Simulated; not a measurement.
# V_O (site 2) in Sc2Si2O7 (C2/m), charge 0

Aim: the structure, spin and electronic states of V_O (site 2) in Sc2Si2O7 (C2/m) with charge 0. The model is a cell of 88 host atoms with 1 O taken out.

Method: plane-wave PAW DFT, PBEsol; relaxation and single points of a defect supercell.

Report form: the programs' logs are mostly left out.

## Step 1: Set-up

The cell holds 87 atoms: 16 Sc, 16 Si and 55 O. Cell: a = 10.679 Å, b = 10.679 Å, c = 9.390 Å, α = 97.6°, β = 97.6°, γ = 105.3°. It derives from Sc2Si2O7 (space group C2/m). Nearest the centre at fractional (0.500, 0.500, 0.250): Si4 at 1.62 Å, Si69 at 1.62 Å, O76 at 2.55 Å, O10 at 2.55 Å, O8 at 2.63 Å, O72 at 2.63 Å, O5 at 2.63 Å, O73 at 2.63 Å.

Screening for the image-charge correction: ε∞ = principal values (3.42, 3.63, 3.74), ε0 = principal values (9.15, 10.01, 12.25), computed on the host (DFPT, PBEsol).

The cell's shortest repeat is 9.4 Å.

## Step 2: Relaxing the atoms, PBEsol

Random displacements of about 0.08 Å break the site symmetry at the start, so that the relaxation can reach a distorted minimum if there is one. Forces are taken at one point at (¼, ¼, ¼).

q0.relax/input.yaml

```yaml
crystal:
  lattice:
    - [3.23970323, -4.24461095, -0.00073811]
    - [3.23970323, 4.24461095, -0.00073811]
    - [-1.02847496, 0.0, 4.58114321]
  atoms:
    - { symbol: Sc, position: [0.30955155, 0.69044845, 0.0] }
    - { symbol: Sc, position: [0.69044845, 0.30955155, 0.0] }
    - { symbol: Si, position: [0.22609823, 0.22609823, 0.40727972] }
    - { symbol: Si, position: [0.77390177, 0.77390177, 0.59272028] }
    - { symbol: O, position: [0.92239683, 0.60475754, 0.78813992] }
    - { symbol: O, position: [0.39524246, 0.07760317, 0.21186008] }
    - { symbol: O, position: [0.07760317, 0.39524246, 0.21186008] }
    - { symbol: O, position: [0.60475754, 0.92239683, 0.78813992] }
    - { symbol: O, position: [0.0, 0.0, 0.5] }
    - { symbol: O, position: [0.60309076, 0.60309076, 0.27857104] }
    - { symbol: O, position: [0.39690924, 0.39690924, 0.72142896] }
  supercell: [2, 2, 2]
  defects: [{ vacancy: 74 }]
basis:
  ecutwfc: 420
  xc_grid: 2
hamiltonian:
  xc: pbesol
kpoints:
  mp_grid: { grid: [1, 1, 1], shift: [0.25, 0.25, 0.25] }
scf:
  occupations: { method: fixed }
  max_iter: 80
output:
  forces: true
  charged_corrections:
    epsilon: [[3.73, 0.0, 0.05], [0.0, 3.63, 0.0], [0.05, 0.0, 3.43]]
    static_epsilon: [[12.14, 0.0, -0.56], [0.0, 10.01, 0.0], [-0.56, 0.0, 9.26]]
relax:
  f_tol: 0.02
  max_steps: 80
  random_displacement: { amplitude: 0.08, seed: 5301 }
checkpoint:
  write: "../q0.relax.run"
  compress: false
  write_wavefunctions: true
  write_every: 100000
```

Command:

```
$ dft run input.yaml --threads 4 --pin off --max-ram 6594MiB --backend cpu --events-out ev --progress --plain --runs-dir out
```

Wall time 2.2 min (4 threads of Arm Neoverse V2, shared host); peak memory 2.2 GiB; 8.2 min of CPU time.

Relaxation path:

| step | energy less that of the first step (eV) | largest force component (eV/Å) |
| --- | --- | --- |
| 1 | 0.0000 | 8.8858 |
| 2 | -5.0118 | 4.8768 |
| 3 | -7.7259 | 1.8226 |
| 4 | -7.9586 | 0.3420 |
| 5 | -8.0102 | 0.5596 |
| 6 | -8.0301 | 0.2738 |
| 7 | -8.0342 | 0.0085 |
| 8 | -8.0342 | 0.0087 |

The atoms that moved most (Å, from the sites as typed, ahead of the random displacement, the mean shift of all atoms taken out):

| atom | dx | dy | dz | length |
| --- | --- | --- | --- | --- |
| Si4 | 0.343 | 0.000 | -0.078 | 0.351 |
| Si69 | -0.343 | 0.000 | 0.078 | 0.351 |
| O76 | -0.219 | 0.000 | 0.029 | 0.220 |
| O10 | 0.218 | 0.000 | -0.029 | 0.220 |
| O8 | 0.191 | -0.028 | -0.054 | 0.201 |
| O5 | 0.191 | 0.028 | -0.054 | 0.201 |
| O73 | -0.191 | -0.028 | 0.054 | 0.201 |
| O72 | -0.191 | 0.028 | 0.054 | 0.200 |

The largest force component ends at 0.0087 eV/Å, within the tolerance of 0.02 eV/Å. The energy fell by 8.03 eV, counted from the randomly displaced start.

Neighbours of the ideal centre at the end:

| atom | distance (Å) |
| --- | --- |
| Si4 | 1.264 |
| Si69 | 1.268 |
| O10 | 2.361 |
| O76 | 2.374 |
| O73 | 2.452 |
| O8 | 2.453 |
| O72 | 2.457 |
| O5 | 2.458 |

Among the atoms that came to bonding distance: Si69–Si4 2.53 Å (from 3.23).

## Step 3: Single point

This run also reports how far each state near the gap is spread.

q0.point/input.yaml

```yaml
crystal:
  checkpoint: "../q0.relax.run"
  host: checkpoint
basis:
  ecutwfc: 420
  xc_grid: 2
hamiltonian:
  xc: pbesol
kpoints:
  mp_grid: { grid: [1, 1, 1], shift: [0.25, 0.25, 0.25] }
scf:
  occupations: { method: fixed }
  max_iter: 80
output:
  forces: true
  eigenvalues: true
  charged_corrections:
    epsilon: [[3.73, 0.0, 0.05], [0.0, 3.63, 0.0], [0.05, 0.0, 3.43]]
    static_epsilon: [[12.14, 0.0, -0.56], [0.0, 10.01, 0.0], [-0.56, 0.0, 9.26]]
    defect_position: [0.5, 0.5, 0.25]
  eigenstates: { localisation: true }
  populations: true
  band_densities: [{ bands: [v1, v1] }, { bands: [c1, c1] }]
  write_density: true
  write_potential: true
  volumetric_format: npy
checkpoint:
  read: "../q0.relax.run"
  write: "../q0.point.run"
  compress: false
  write_wavefunctions: false
  write_every: 100000
```

Run time: 22 s. Hardware: 4 threads; peak memory 2 GiB; 83 s of CPU time.

From eigenstates.tsv, first k-point; energies on the run's zero. The participation number counts the atoms that a state is spread over, of 87; bands count from 0.

| spin | band | energy (eV) | occupation | participation | largest share on | share |
| --- | --- | --- | --- | --- | --- | --- |
| both | 279 | 5.888 | 2.00 | 10.9 | O86 | 0.15 |
| both | 280 | 5.892 | 2.00 | 28.9 | O5 | 0.07 |
| both | 281 | 5.931 | 2.00 | 13.4 | O55 | 0.12 |
| both | 282 | 5.952 | 2.00 | 10.8 | O65 | 0.14 |
| both | 283 | 6.003 | 2.00 | 29.6 | O65 | 0.06 |
| both | 284 | 6.812 | 2.00 | 9.3 | Si4 | 0.18 |
| both | 285 | 10.631 | 0.00 | 24.2 | Sc67 | 0.07 |
| both | 286 | 10.746 | 0.00 | 12.2 | Sc12 | 0.14 |
| both | 287 | 10.821 | 0.00 | 15.4 | Sc1 | 0.12 |
| both | 288 | 10.852 | 0.00 | 19.6 | Sc23 | 0.09 |
| both | 289 | 10.948 | 0.00 | 18.4 | Sc13 | 0.10 |

Under PBEsol at one point at (¼, ¼, ¼), the highest filled state is spread over 9 of 87 atoms, and the lowest empty one, 3.82 eV above it, is spread over 24 of 87 atoms.

Valence electrons by atom (Löwdin), nearest atoms first, with the excess over far atoms of the same element, which can also hold differences between inequivalent host sites (the log counts sites from 0):

| atom | distance from the centre (Å) | electrons | excess |
| --- | --- | --- | --- |
| Si4 | 1.26 | 2.768 | 0.410 |
| Si69 | 1.27 | 2.768 | 0.410 |
| O10 | 2.36 | 6.741 | -0.020 |
| O76 | 2.37 | 6.741 | -0.020 |
| O73 | 2.45 | 6.753 | -0.008 |
| O8 | 2.45 | 6.753 | -0.008 |
| O72 | 2.46 | 6.753 | -0.008 |
| O5 | 2.46 | 6.753 | -0.008 |

Smooth density of the highest filled band in the ab plane at fractional z = 0.250, through the centre, with atoms of Si and O within 0.45 Å of it.

Ten steps, logarithmic in the rise over the least value, from '0' (0.00 Å⁻³) to '9' (0.27 Å⁻³), each cell a mean:
```
200000000000000000000000000023
000000000000000000000000000011
000000000000000000000000000000
000000000000000000000000000000
000000000000000000000000100000
000000000000000000000000000000
000000000000000000001100000000
000000000000000000000110000000
000000000000012332110000000000
000000000001245775210000000000
000000000002468998520000000000
000000000003689998620000000000
000000000004799987420000000000
000000000002578865210000000000
000000000001245532100000000000
000000000000011100000000000000
000000001100000000000000000000
000000000100000000000000000000
000000000000000000000000000000
000000100000000000000000000000
000000000000000000000000000000
000000000000000000000000000000
221000000000000000000000000000
320000000000000000000000000001
```
Columns run along a (10.7 Å), rows up along b (10.7 Å). Atoms in or near the plane, at fractional coordinates: Si at (0.11, 0.11), Si at (0.41, 0.41), O at (0.00, 0.00), Si at (0.11, 0.61), Si at (0.39, 0.89), O at (0.00, 0.50), Si at (0.62, 0.11), Si at (0.89, 0.39), O at (0.50, 0.00), Si at (0.59, 0.59), Si at (0.89, 0.89).

Smooth density of the lowest empty band in the ab plane at fractional z = 0.250, through the centre, with atoms of Si and O within 0.45 Å of it.

Ten steps, logarithmic in the rise over the least value, from '0' (0.01 × 1e-3 Å⁻³) to '9' (4.78 × 1e-3 Å⁻³), each cell a mean:
```
212334432110046222234432000025
124556654332111124566654333101
135677653565320145677753676310
146776534787541246777636998520
146665225776430146665347996420
145542345433320034442146654542
024446642123431022233332256663
023578741345433456676412577763
013577633455434678887415677653
001355433444324687787325676542
441133222333212577876324555422
641011000245542256764201222112
512334321367775213433210121036
224566542478777521334332443113
135677642588787533445433665310
146777532688776434455314787530
156775313555543224443125775431
145643443212221013321345433442
024457862245543013456642145653
013689852577653124678742567653
013588635777653124577535677653
001355456776542001345446666542
330022245554321231022345554321
441000012221124552000011222112
```
Columns run along a (10.7 Å), rows up along b (10.7 Å). Atoms in or near the plane, at fractional coordinates: Si at (0.11, 0.11), Si at (0.41, 0.41), O at (0.00, 0.00), Si at (0.11, 0.61), Si at (0.39, 0.89), O at (0.00, 0.50), Si at (0.62, 0.11), Si at (0.89, 0.39), O at (0.50, 0.00), Si at (0.59, 0.59), Si at (0.89, 0.89).

Electrostatic potential energy in the ab plane at fractional z = 0.250, through the centre, with atoms of Si and O within 0.45 Å of it. With pseudopotentials it is smooth inside the atoms' cores, unlike the true potential.

Values in eV, 13 rows by 16 columns, each cell a mean:
```
-10  11  12  13  11   1  -9 -17 -10  11  12  13  11   2  -9 -17
 11  12  12  12   6 -23 -34  -2  11  12  12  12   7 -23 -34  -3
 13  12  12  12   8  -1   0   9  13  13  12  12   8  -2  -1   9
 12   7   3   8  11  11  12  13  12  10   9  11  12  11  12  13
  6 -22 -30   1  11  12  12  11   2 -21 -14   8  12  12  12  12
-10 -17 -12   8  12  12  11   9  -9 -35 -14   9  13  12  12   6
-30   5  10  13  13   9  -2   0   5   4   9  12  13  10   6 -23
  7  12  12  13  11  -7 -38 -22   7  11  12  12   9 -11 -28  -8
 12  12  12  12  11  -1 -12   2  11  12  12  12   7 -16 -21   3
 13  11  10  11  12  11  11  12  13  12  10  11  10   8   9  12
  9  -4 -14   3  11  12  12  13  10  -4 -13   3  11  12  12  13
  3 -28 -30   3  12  12  12  12   3 -27 -30   2  11  12  12  12
-29  -4   4  11  13  12  11 -10 -29  -4   3  11  13  12  11 -10
```
Columns run along a (10.7 Å; values clipped at the 3rd and 97th percentile), rows up along b (10.7 Å). Atoms in or near the plane, at fractional coordinates: Si at (0.11, 0.11), Si at (0.41, 0.41), O at (0.00, 0.00), Si at (0.11, 0.61), Si at (0.39, 0.89), O at (0.00, 0.50), Si at (0.62, 0.11), Si at (0.89, 0.39), O at (0.50, 0.00), Si at (0.59, 0.59), Si at (0.89, 0.89).

## Step 4: A variation

The same structure is run with another model, to see what that does to the forces and levels; the change is named below.

q0.try0/input.yaml

```yaml
crystal:
  lattice:
    - [6.47940647, -8.4892219, -0.00147621]
    - [6.47940647, 8.4892219, -0.00147621]
    - [-2.05694992, 0.0, 9.16228642]
  atoms:
    - { symbol: Sc, position: [0.15820197, 0.34715917, 0.00165484] }
    - { symbol: Sc, position: [0.34770153, 0.15770334, 0.00170047] }
[... 1 atom line left out ...]
    - { symbol: Si, position: [0.41269601, 0.41216203, 0.28850463] }
    - { symbol: O, position: [0.47404454, 0.31799548, 0.38888898] }
[... 2 atom lines left out ...]
    - { symbol: O, position: [0.3185138, 0.47351092, 0.38884324] }
[... 1 atom line left out ...]
    - { symbol: O, position: [0.31855943, 0.31801985, 0.13685094] }
[... 16 atom lines left out ...]
    - { symbol: O, position: [0.46044274, 0.80413819, 0.3957639] }
    - { symbol: O, position: [0.19673741, 0.54039012, 0.10559148] }
[... 22 atom lines left out ...]
    - { symbol: O, position: [0.54093208, 0.19627444, 0.10563494] }
    - { symbol: O, position: [0.80461376, 0.45989488, 0.3957342] }
[... 16 atom lines left out ...]
    - { symbol: Si, position: [0.58863549, 0.58810456, 0.21284602] }
[... 2 atom lines left out ...]
    - { symbol: O, position: [0.68282624, 0.52678545, 0.11246184] }
    - { symbol: O, position: [0.52730338, 0.68229977, 0.11250633] }
[... 2 atom lines left out ...]
    - { symbol: O, position: [0.68275954, 0.68221341, 0.36451757] }
[... 10 atom lines left out ...]
    - { symbol: O, position: [0.69762129, 0.69711355, 0.86487847] }
  host:
    repeats: [2, 2, 2]
    atoms:
      - { symbol: Sc, position: [0.30955155, 0.69044845, 0.0] }
      - { symbol: Sc, position: [0.69044845, 0.30955155, 0.0] }
      # ... 9 more atoms of the perfect host
basis:
  ecutwfc: 420
  xc_grid: 2
hamiltonian:
  xc: lda
kpoints:
  mp_grid: { grid: [1, 1, 1], shift: [0.25, 0.25, 0.25] }
scf:
  occupations: { method: fixed }
  initial_density: { chi_scale: 0.1 }
  max_iter: 80
output:
  forces: true
  eigenvalues: true
  charged_corrections:
    epsilon: [[3.73, 0.0, 0.05], [0.0, 3.63, 0.0], [0.05, 0.0, 3.43]]
    static_epsilon: [[12.14, 0.0, -0.56], [0.0, 10.01, 0.0], [-0.56, 0.0, 9.26]]
    defect_position: [0.5, 0.5, 0.25]
```

Wall time 32 s (4 threads); peak memory 2 GiB.

The change under test: hamiltonian.xc = "lda" (was "pbesol") and scf.initial_density.chi_scale = 0.1. Keys that steer the run, such as step limits, occupations and the start, can differ too, as the input shows.

With another functional, other potentials or another cell content the total energies don't compare. The largest force component is 0.247 eV/Å, against 0.009 at the end of the first run.

From the caveats of place-levels on the PBEsol run of this state at one point at (¼, ¼, ¼), each cut to its opening words:

- charge 0: its displacements don't fall off away from the defect: farther atoms stand 0.018 Å off the host's places

## Step 5: Summary of results

* charge: 0
* total moment: none, the run has no spin polarisation
* energy gained in the first finished relaxation of this state as set up: 8.03 eV, from the randomly displaced start
* largest displacement from the ideal sites: 0.35 Å
* atoms nearest to the centre: Si 1.26, Si 1.27, O 2.36, O 2.37, O 2.45, O 2.45, O 2.46, O 2.46 Å
* highest filled state at the first k-point: spread over 9 of 87 atoms
* lowest empty state at the first k-point: 3.82 eV above it, spread over 24 of 87 atoms

In words: At charge 0 the cell relaxes by 8.03 eV from its start (a figure that depends in part on that start) in its first finished relaxation; after the last one (PBEsol) atoms stand up to 0.35 Å from the ideal sites; at the first k-point the highest filled state is spread over 9 of 87 atoms and the lowest empty one lies 3.82 eV above it. place-levels (PBEsol) holds charge 0 at 0 μB, and puts (+1/0) at 1.11 eV (no change of the lowest state) and (0/−1) at 4.43 eV (with band filling) above the valence top, with a gap of 4.43 eV. The energy fell by 8.034 eV from the randomly displaced start; against the sites as typed, Si4 ends farthest off, by 0.35 Å, once the mean shift is taken out. What this leaves open: one k-point off the zone centre stands for the whole zone; PBEsol makes the gap too small and tends to spread out bound carriers.

[Logs are printed without paths, hosts, clocks, repeated set-up lines and the standing remarks that a program may print on its own settings, such as how far it seeks lower states.]

[Hosts, paths, dates, database ids (printed as entryN), source tags and the programs' standing remarks are cut or masked in the printed files.]

[A defect's name tells the site on which it was built; relaxed atoms can leave that site.]

[For some hosts the program warned that the k-mesh of the response run may be too coarse for force constants and the static dielectric constant; such warnings are not shown here.]
